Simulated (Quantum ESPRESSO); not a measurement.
# Angle-resolved view of bilayer GeS, part 3 of 3

Wanted: the bands by layer, the work function or ionisation potential, and valence spectra of bilayer GeS.

Quantum ESPRESSO 7.5; DFT, PBEsol, plane waves, ultrasoft GBRV pseudopotentials, scalar-relativistic (the session's first sound run).

So far. Step 2 (The crystal that the slab is cut from: self-consistent …): At this level the gap is 1.05 eV on the k-mesh of the self-consistent run, which can miss the band edges.

### Step 9. Bands by layer

The bands are solved at chosen points on the fixed potential, and their plane-wave coefficients give each state's share by layer.

bands.in reads:

```
&control
  calculation = 'bands'
  prefix = 'pes'
  outdir = './tmp'
  pseudo_dir = './pp'
  verbosity = 'high'
/
&system
  ibrav = 0
  nat = 8
  ntyp = 2
  ecutwfc = 40.0
  ecutrho = 200.0
  occupations = 'smearing'
  nbnd = 51
  smearing = 'fd'
  degauss = 0.00147
/
&electrons
  conv_thr = 4.8e-08
  mixing_beta = 0.3
  electron_maxstep = 120
  mixing_mode = 'local-TF'
  diago_full_acc = .true.
/
ATOMIC_SPECIES
Ge 72.6300 ge_pbesol_v1.4.uspp.F.UPF
S 32.0600 s_pbesol_v1.4.uspp.F.UPF
CELL_PARAMETERS angstrom
 3.645999740 0.000000000 0.000000000
 0.000000000 4.298998300 0.000000000
 0.000000000 0.000000000 22.921539940
ATOMIC_POSITIONS crystal
Ge 0.750000000 0.879768170 0.666111500
S 0.250000000 0.502396450 0.656122480
S 0.750000000 0.002701930 0.564058010
Ge 0.250000000 0.377970730 0.553094230
Ge 0.750000000 0.622029270 0.446905770
S 0.250000000 0.997298070 0.435941990
S 0.750000000 0.497603550 0.343877520
Ge 0.250000000 0.120231830 0.333888500
K_POINTS crystal
48
 0.50000000 0.00000000 0.00000000 1
 0.45833333 0.00000000 0.00000000 1
 0.41666667 0.00000000 0.00000000 1
 0.37500000 0.00000000 0.00000000 1
 0.33333333 0.00000000 0.00000000 1
 0.29166667 0.00000000 0.00000000 1
 ! [... 40 more points ...]
 0.50000000 0.08333333 0.00000000 1
 0.50000000 0.04166667 0.00000000 1
```

Run with:

```console
$ OMP_NUM_THREADS=1 mpirun -n 4 pw.x -nk 4 -in bands.in > bands.out
```

Wall time 1.9 min (4 MPI ranks of Intel Xeon Platinum 8488C (Sapphire Rapids), shared host).

A(k,E), total over k along the path and E. Zero: valence-band maximum.

Ten even steps from '0' (0.05 eV⁻¹) to '9' (5.03 eV⁻¹), each cell a mean:
```
123434454433564456686324768421
446566554445677676754433677964
454668755666557865434687553564
767544567886676556443212444257
776432122236656663100000034546
964432222222343320000000003689
222100111100111100000000000122
000000000000010000000000000000
000112222111333321000000000000
112443333345446685210000001111
566432222444334325643323344555
764333455655442212444565444567
544456666545789854344434443345
776433222235688853442101124567
555544445678753375444111355665
766666766652113466345545555577
334454444311121125523677656642
002222232222100002555666664100
000124665310000000155565420000
000024223320000000012111000000
000231000122000000000000000000
001310000012200000000000000000
```
Columns: k along the path (Å⁻¹) from 0 to 3.18 (not evenly spaced); rows upwards: E (eV) from -6.8 to 4.51.

A(k,E), top over k along the path and E. Zero: valence-band maximum.

Ten even steps from '_' (0.02 eV⁻¹) to '@' (1.94 eV⁻¹), each cell a mean:
```
..::------========------++**====******%%**--::==##**%%==::..
====**++****++========++**########**##++====----**####@@**==
==++==****%%##++++****++++++##%%**++==--==**%%##++++==++**==
##**##++====++**##%%%%******++++++**====--::..::======::++**
####**==--::..::::::--****++******--..____________--==++==**
%%**====--::::::::::::::--------::__________________--++%%@@
::::::..____........____........______________________..::::
__________________________..________________________________
________....::::::......--==----::..________________________
....::====----::::::==++====**##%%++::..____________........
++**++==--::::::::--==------==--::++++==--::::::--====++++++
**++==------==++++**++======::::..::======++++++==--==++****
++======++********++==++##%%@@%%++==----==--------------==++
####**====--::::::::--++##%%%%@@++--====::..____..::==++**##
++++++++========++**%%%%##++----##++======......--++++++**++
##********########**++::....--==++##--====++==++**++++++####
::--====++========--......::....::++++::--**%%##**++##**==::
____::::::::::--::..::::..________..++**++**********==..____
______..::==++++==::..______________..++++++++++==::________
________::--::..::--..________________..::......____________
______..--________..::::____________________________________
____..::..__________..::::__________________________________
```
Columns: k along the path (Å⁻¹) from 0 to 3.18 (not evenly spaced); rows upwards: E (eV) from -6.8 to 4.51.

A(k,E), middle over k along the path and E. Zero: valence-band maximum.

Ten even steps from '_' (0.01 eV⁻¹) to '@' (1.26 eV⁻¹), each cell a mean:
```
..::----::::------::::::==++====++++==**==::..--****%%==....
--==++--++++++======----========**++**======----++**##@@++--
--==--++++**++====++****====++****==--::==**%%##++----++**--
******++====++++**##**++##@@@@##++**==----::..::==----::++**
####++====::..::::::--++++++++**##--..____________--==--==##
%%**====--::....::::::::--====++::__________________--++##%%
::::--::______....______........______________________..::::
____________________________________________________________
______..::--------::....::--::::::__________________________
__..--++++==========++++==--==++##++::..____________......__
--++++----::::::::==++==--------::****++==------==++++++==--
@@##++------====++++++++==--::....::++++++**##**++==++**%%@@
========++++++++++==--==++**##**====--==========++====--====
****++==--::::......::==++**##**==--====::..__......--==++**
++======----------==**##**++----**++++==--..__..::==++**++++
****++====++++++++++==::....==++**==--++++==--====++++++****
::--========------::....::--::..::++--..==****++++==****==::
____::--::::------::::--::________::++----++********++..____
______..::++####**--..______________::++++**##**++::________
________::++--::--==::________________..::::....____________
______::--..______::--::____________________________________
____..--..__________..::::__________________________________
```
Columns: k along the path (Å⁻¹) from 0 to 3.18 (not evenly spaced); rows upwards: E (eV) from -6.8 to 4.51.

Peaks of A(k,E) at the labelled points: for each region the eleven nearest the zero at most, each over 6 % of that point's highest, and the highest may be left out; weight and spread sum the levels within three half widths or 0.3 eV, so near peaks share levels. Peaks of the spectral function, the first 40 of 106 rows:

| point | weight on | E (eV) | A (1/eV) | weight near the peak | rms spread of levels (eV) |
| --- | --- | --- | --- | --- | --- |
| X | total | -3.64 | 3.983 | 4 | 0.217 |
| X | total | -3.24 | 4.235 | 4 | 0.217 |
| X | total | -2.6 | 4.302 | 4 | 0.22 |
| X | total | -2.18 | 4.225 | 4 | 0.22 |
| X | total | -1.32 | 4.73 | 4 | 0.139 |
| X | total | -1.14 | 4.657 | 4 | 0.139 |
| X | total | 1.78 | 5.692 | 4 | 0.095 |
| X | total | 2.4 | 4.463 | 6 | 0.401 |
| X | total | 2.82 | 4.193 | 4 | 0.22 |
| X | total | 3.64 | 3.595 | 2 | 0 |
| X | top | -3.64 | 1.516 | 1.525 | 0.217 |
| X | top | -3.24 | 1.62 | 1.525 | 0.217 |
| X | top | -2.6 | 1.668 | 1.611 | 0.22 |
| X | top | -2.18 | 1.722 | 1.611 | 0.22 |
| X | top | -1.1 | 1.869 | 1.424 | 0.132 |
| X | top | 1.78 | 2.191 | 1.543 | 0.095 |
| X | top | 2.4 | 1.63 | 2.284 | 0.408 |
| X | top | 2.82 | 1.615 | 1.491 | 0.22 |
| X | top | 3.64 | 1.418 | 0.794 | 0 |
| X | middle | -3.64 | 0.951 | 0.951 | 0.217 |
| X | middle | -3.24 | 0.994 | 0.951 | 0.217 |
| X | middle | -2.6 | 0.967 | 0.778 | 0.216 |
| X | middle | -2.18 | 0.78 | 0.778 | 0.216 |
| X | middle | -1.36 | 1.766 | 1.152 | 0.089 |
| X | middle | 1.74 | 1.316 | 0.915 | 0.095 |
| X | middle | 2.4 | 1.202 | 1.432 | 0.379 |
| X | middle | 2.82 | 0.962 | 1.018 | 0.218 |
| X | middle | 3.64 | 0.751 | 0.41 | 0 |
| Γ | total | -4.28 | 2.352 | 3 | 0.468 |
| Γ | total | -3.34 | 4.275 | 4 | 0.232 |
| Γ | total | -1.92 | 4.036 | 4 | 0.203 |
| Γ | total | -1.56 | 3.998 | 4 | 0.203 |
| Γ | total | -0.52 | 2.071 | 2 | 0.264 |
| Γ | total | 0 | 1.987 | 2 | 0.264 |
| Γ | total | 1.58 | 1.885 | 1 | 0 |
| Γ | total | 2.72 | 3.82 | 3 | 0.138 |
| Γ | total | 3.52 | 3.28 | 3 | 0.283 |
| Γ | total | 4.1 | 2.632 | 4 | 0.423 |
| Γ | top | -4.28 | 0.881 | 1.137 | 0.468 |
| Γ | top | -3.34 | 1.722 | 1.646 | 0.235 |

States with weight above 0.08 nearest the zero at X of the zone, within the window kept, -7.1 to 4.6 eV (levels that the program groups as degenerate share a row):

| E (eV) | weight, total | weight, top | weight, middle |
| --- | --- | --- | --- |
| -3.23 | 2.00 | 0.77 | 0.47 |
| -2.61 | 2.00 | 0.77 | 0.46 |
| -2.17 | 2.00 | 0.84 | 0.32 |
| -1.36 | 2.00 | 0.49 | 1.02 |
| -1.08 | 2.00 | 0.93 | 0.13 |
| 1.67 | 2.00 | 0.75 | 0.50 |
| 1.85 | 2.00 | 0.79 | 0.41 |
| 2.40 | 2.00 | 0.71 | 0.58 |
| 2.83 | 2.00 | 0.78 | 0.44 |
| 3.64 | 2.00 | 0.79 | 0.41 |

States with weight above 0.08 nearest the zero at Γ of the zone, within the window kept, -7.1 to 4.6 eV (levels that the program groups as degenerate share a row):

| E (eV) | weight, total | weight, top | weight, middle |
| --- | --- | --- | --- |
| -1.97 | 1.00 | 0.40 | 0.21 |
| -1.92 | 1.00 | 0.41 | 0.18 |
| -1.57 | 1.00 | 0.39 | 0.21 |
| -1.52 | 1.00 | 0.37 | 0.26 |
| -0.53 | 1.00 | 0.34 | 0.31 |
| 0.00 | 1.00 | 0.32 | 0.37 |
| 1.57 | 1.00 | 0.41 | 0.18 |
| 2.53 | 1.00 | 0.35 | 0.29 |
| 2.71 | 1.00 | 0.40 | 0.20 |
| 2.87 | 1.00 | 0.42 | 0.16 |

States with weight above 0.08 nearest the zero at Y of the zone, within the window kept, -7.1 to 4.6 eV (levels that the program groups as degenerate share a row):

| E (eV) | weight, total | weight, top | weight, middle |
| --- | --- | --- | --- |
| -2.13 | 1.00 | 0.42 | 0.16 |
| -2.13 | 1.00 | 0.50 | 0.01 |
| -2.10 | 1.00 | 0.34 | 0.32 |
| -2.00 | 1.00 | 0.34 | 0.32 |
| -0.78 | 1.00 | 0.37 | 0.27 |
| -0.51 | 1.00 | 0.40 | 0.20 |
| -0.41 | 1.00 | 0.43 | 0.13 |
| -0.03 | 1.00 | 0.38 | 0.25 |
| 1.68 | 1.00 | 0.29 | 0.41 |
| 2.14 | 1.00 | 0.44 | 0.12 |

States with weight above 0.08 nearest the zero at S of the zone, within the window kept, -7.1 to 4.6 eV (levels that the program groups as degenerate share a row):

| E (eV) | weight, total | weight, top | weight, middle |
| --- | --- | --- | --- |
| -5.02 | 2.00 | 0.68 | 0.64 |
| -4.64 | 2.00 | 0.77 | 0.47 |
| -4.01 | 2.00 | 0.81 | 0.39 |
| -3.73 | 2.00 | 0.82 | 0.36 |
| -1.68 | 2.00 | 0.71 | 0.58 |
| -1.21 | 2.00 | 0.69 | 0.61 |
| 3.32 | 2.00 | 0.80 | 0.40 |
| 3.40 | 2.00 | 0.70 | 0.60 |

### Step 10. With spin–orbit coupling: self-consistent run

This step: DFT, PBEsol, plane waves, norm-conserving PseudoDojo pseudopotentials, with spin-orbit coupling (Quantum ESPRESSO 7.5).

Spin–orbit coupling splits and shifts levels of heavy atoms, so the bands are solved again with spinors.

scf.in reads:

```
&control
  calculation = 'scf'
  prefix = 'pes'
  outdir = './tmp'
  pseudo_dir = './pp'
  tprnfor = .true.
/
&system
  ibrav = 0
  nat = 8
  ntyp = 2
  ecutwfc = 78.0
  ecutrho = 312.0
  occupations = 'smearing'
  nbnd = 102
  smearing = 'fd'
  degauss = 0.00147
  noncolin = .true.
  lspinorb = .true.
/
&electrons
  conv_thr = 4.8e-08
  mixing_beta = 0.3
  electron_maxstep = 120
  mixing_mode = 'local-TF'
/
ATOMIC_SPECIES
Ge 72.6300 Ge.upf
S 32.0600 S.upf
CELL_PARAMETERS angstrom
 3.645999740 0.000000000 0.000000000
 0.000000000 4.298998300 0.000000000
 0.000000000 0.000000000 22.921539940
ATOMIC_POSITIONS crystal
Ge 0.750000000 0.879768170 0.666111500
S 0.250000000 0.502396450 0.656122480
S 0.750000000 0.002701930 0.564058010
Ge 0.250000000 0.377970730 0.553094230
Ge 0.750000000 0.622029270 0.446905770
S 0.250000000 0.997298070 0.435941990
S 0.750000000 0.497603550 0.343877520
Ge 0.250000000 0.120231830 0.333888500
K_POINTS automatic
8 6 1 0 0 0
```

Run with:

```console
$ OMP_NUM_THREADS=1 mpirun -n 4 pw.x -nk 4 -in scf.in > scf.out
```

Wall time 21 min (4 MPI ranks).

This step gave:

```
free energy       : -10908.7346 eV
Fermi energy      : 1.729 eV
gap on the k-mesh : 1.401 eV
```

### Step 11. With spin–orbit coupling: planar potential

pp.in reads:

```
&inputpp
  prefix = 'pes'
  outdir = './tmp'
  filplot = 'v.dat'
  plot_num = 11
/
```

average.in reads:

```
1
v.dat
1.0
400
3
3.779
```

Run with:

```console
$ OMP_NUM_THREADS=1 pp.x -in pp.in > pp.out
$ OMP_NUM_THREADS=1 average.x < average.in > average.out
```

Elapsed: 3.9 s, on 1 MPI rank.

This step gave:

| Quantity | Value |
| --- | --- |
| ionisation potential, upper face | 4.976 eV |
| upper vacuum level less the lowest empty level (Kohn–Sham affinity) | 3.575 eV |
| ionisation potential, lower face | 4.976 eV |

The planar mean, electrostatic potential oscillates, so the rows of the table below give means over windows of 1 Å about each position, cut where the curve ends. Its maxima inside the range that stand out by 2 % of the span (Å: eV): 8.9: 1.71, 11.5: 2.71, 14.0: 1.71. Its minima: 7.9: -13.1, 10.1: -13.1, 12.8: -13.1, 15.1: -13.1.

From the valence-band maximum. Planar mean, electrostatic potential against z; means over each step:

| z (Å) | planar mean, electrostatic potential (eV) |
| --- | --- |
| 0 | 4.98 |
| 1 | 4.98 |
| 2 | 4.98 |
| 3 | 4.98 |
| 4 | 4.97 |
| 5 | 4.95 |
| 6 | 4.53 |
| 7 | -1.54 |
| 8 | -9.61 |
| 9 | 0.114 |
| 10 | -10.3 |
| 11 | -0.602 |
| 12 | -1.46 |
| 13 | -9.91 |
| 14 | 0.180 |
| 15 | -10.1 |
| 16 | -0.549 |
| 17 | 4.62 |
| 18 | 4.96 |
| 19 | 4.97 |
| 20 | 4.98 |
| 21 | 4.98 |
| 22 | 4.98 |

### Step 12. With spin–orbit coupling

Changes to bands.in since step 9:

```diff
@@ -11,8 +11,10 @@
   ntyp = 2
-  ecutwfc = 40.0
-  ecutrho = 200.0
+  ecutwfc = 78.0
+  ecutrho = 312.0
   occupations = 'smearing'
-  nbnd = 51
+  nbnd = 102
   smearing = 'fd'
   degauss = 0.00147
+  noncolin = .true.
+  lspinorb = .true.
 /
@@ -26,4 +28,4 @@
 ATOMIC_SPECIES
-Ge 72.6300 ge_pbesol_v1.4.uspp.F.UPF
-S 32.0600 s_pbesol_v1.4.uspp.F.UPF
+Ge 72.6300 Ge.upf
+S 32.0600 S.upf
 CELL_PARAMETERS angstrom
@@ -42,11 +44,11 @@
 K_POINTS crystal
-48
+61
  0.50000000 0.00000000 0.00000000 1
- 0.45833333 0.00000000 0.00000000 1
- 0.41666667 0.00000000 0.00000000 1
- 0.37500000 0.00000000 0.00000000 1
+ 0.46666667 0.00000000 0.00000000 1
+ 0.43333333 0.00000000 0.00000000 1
+ 0.40000000 0.00000000 0.00000000 1
+ 0.36666667 0.00000000 0.00000000 1
  0.33333333 0.00000000 0.00000000 1
- 0.29166667 0.00000000 0.00000000 1
- ! [... 40 more points ...]
- 0.50000000 0.08333333 0.00000000 1
- 0.50000000 0.04166667 0.00000000 1
+ ! [... 53 more points ...]
+ 0.50000000 0.03333333 0.00000000 1
+ 0.50000000 0.00000000 0.00000000 1
```

Run with:

```console
$ OMP_NUM_THREADS=1 mpirun -n 4 pw.x -nk 4 -in bands.in > bands.out
```

Elapsed: 7.9 min, on 4 MPI ranks.

The run was cut off at its time limit.

### Step 13. Summary of results

```yaml
ionisation_potential: 4.96 eV
electron_affinity_kohn_sham: 3.59 eV
```

The valence top of bilayer GeS lies 4.96 eV below the vacuum and the lowest empty level 3.59 eV without spin–orbit coupling (4.98 and 3.57 eV with it). The gap on the path is indirect, from a point between Γ and Y to a point between X and Γ. The scalar-relativistic gap is 0.36 eV wider than in the crystal as given, the usual direction, since the bands that disperse along the stacking narrow in few sheets; relaxation of the sheet may add to it. At 21.2 eV the valence spectrum has its highest listed peaks within 10.8 eV at 1.1 eV (S 3p), 2.3 eV (S 3p) and 3.7 eV (S 3p). At 1486.7 eV the valence spectrum has its highest listed peaks within 13 eV at 1.0 eV (mixed, Ge 4s leading), 2.6 eV (S 3p), 3.7 eV (mixed, S 3p leading), 7.9 eV (Ge 4s) and 12.7 eV (S 3s), and the deeper Ge 3d line at 24.2 eV is higher still (without the spin–orbit splitting that a measurement shows). The shell named is the one with most of the intensity, cross sections included, not always the one with most states there. In the main run, from 1486.7 eV towards hard X-rays the Ge 4s share grows by 28 points, as its cross section falls more slowly with photon energy than those of the shells it gains on. The in-plane lattice is the parent's, not this functional's own, and band edges are sensitive to such strain. Where the k-mesh misses a band edge that the path finds, ionisation potential and affinity are moved to the path's edges (step: bands potential). Semilocal functionals put filled localised shells such as Ge 3d too near the top of the filled states. The affinity uses the Kohn–Sham gap, which is too small, so the true affinity is lower and the true ionisation potential usually higher.

[Logs are printed without paths, hosts, clocks, repeated set-up lines and the standing remarks that a program may print on its own settings, such as how far it seeks lower states.]

[Hosts, paths, dates, database ids (printed as entryN), source tags and the programs' standing remarks are cut or masked in the printed files.]

[Maps of the electrostatic potential energy from the unnamed code leave out the sawtooth potential of an applied field or a dipole correction, so their vacuum need not be flat; work functions include it.]
